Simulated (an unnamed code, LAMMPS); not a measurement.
**What do other settings change for Li+ BF4- in ethylene carbonate and dimethyl sulfoxide and propylene carbonate at 260 K (188 atoms)?**

Density of this cell: 1.36 g/cm³. The cell holds 188 atoms: 44 C, 34 O, 76 H, 4 S, 5 B, 20 F and 5 Li. Cell: a = 12.861 Å, b = 12.861 Å, c = 12.861 Å, α = 90.0°, β = 90.0°, γ = 90.0°. 4 ethylene carbonate, 4 dimethyl sulfoxide, 6 propylene carbonate, 5 Li+, 5 BF4- placed at random, at 1.36 g/cm³; overlaps pushed apart, then 10 ps at 550 K with stiff harmonic cages for PF6 and BF4 with UFF radii; Joung-Cheatham ions (J. Phys. Chem. B 112, 9020 (2008)); MMFF94 bonds, angles, torsions, charges and radii (Halgren, J. Comput. Chem. 17, 490 (1996)) in harmonic and 12-6 forms; charges of ions scaled by 0.8. Snapshot after 30 ps at 260 K and fixed volume.

Geometry: as built.

Reference run: Kohn-Sham DFT, PBE+D4, PAW (set soft_2), plane waves (unnamed code), cutoff 420 eV, Γ point, fermi-dirac smearing of 0.025 eV.

| Quantity | Value |
| --- | --- |
| r.m.s. force component | 0.9811 eV/Å |
| pressure | 2.102 GPa |
| gap (highest filled to lowest empty level) | 3.649 eV |
| SCF cycles | 11 |
| time | 29 s on 8 threads of Arm Neoverse V2, shared host |

Variants, in no order:
A. k-mesh 2×2×2
B. functional HSE06+D4
C. dispersion off
D. own harder PAW set (1050 eV)

Q: Order the variants from the smallest to the largest r.m.s. change of the forces.

A, C, D, B.

```tsv
variant	Δ force, r.m.s. (meV/Å)	share of r.m.s. force (%)
A. k-mesh 2×2×2	0.285	0.0291
C. dispersion off	5.64	0.575
D. own harder PAW set (1050 eV)	11.2	1.15
B. functional HSE06+D4	315	32.1
```

[Logs are printed without paths, hosts, clocks, repeated set-up lines and the standing remarks that a program may print on its own settings, such as how far it seeks lower states.]

[Hosts, paths, dates, database ids (printed as entryN), source tags and the programs' standing remarks are cut or masked in the printed files.]

[The MMFF94 radii named for the starting cell were scaled by 0.96; in molecules described by MMFF94, hydrogen bound to N, O or S took a small fixed 12-6 site in their place.]
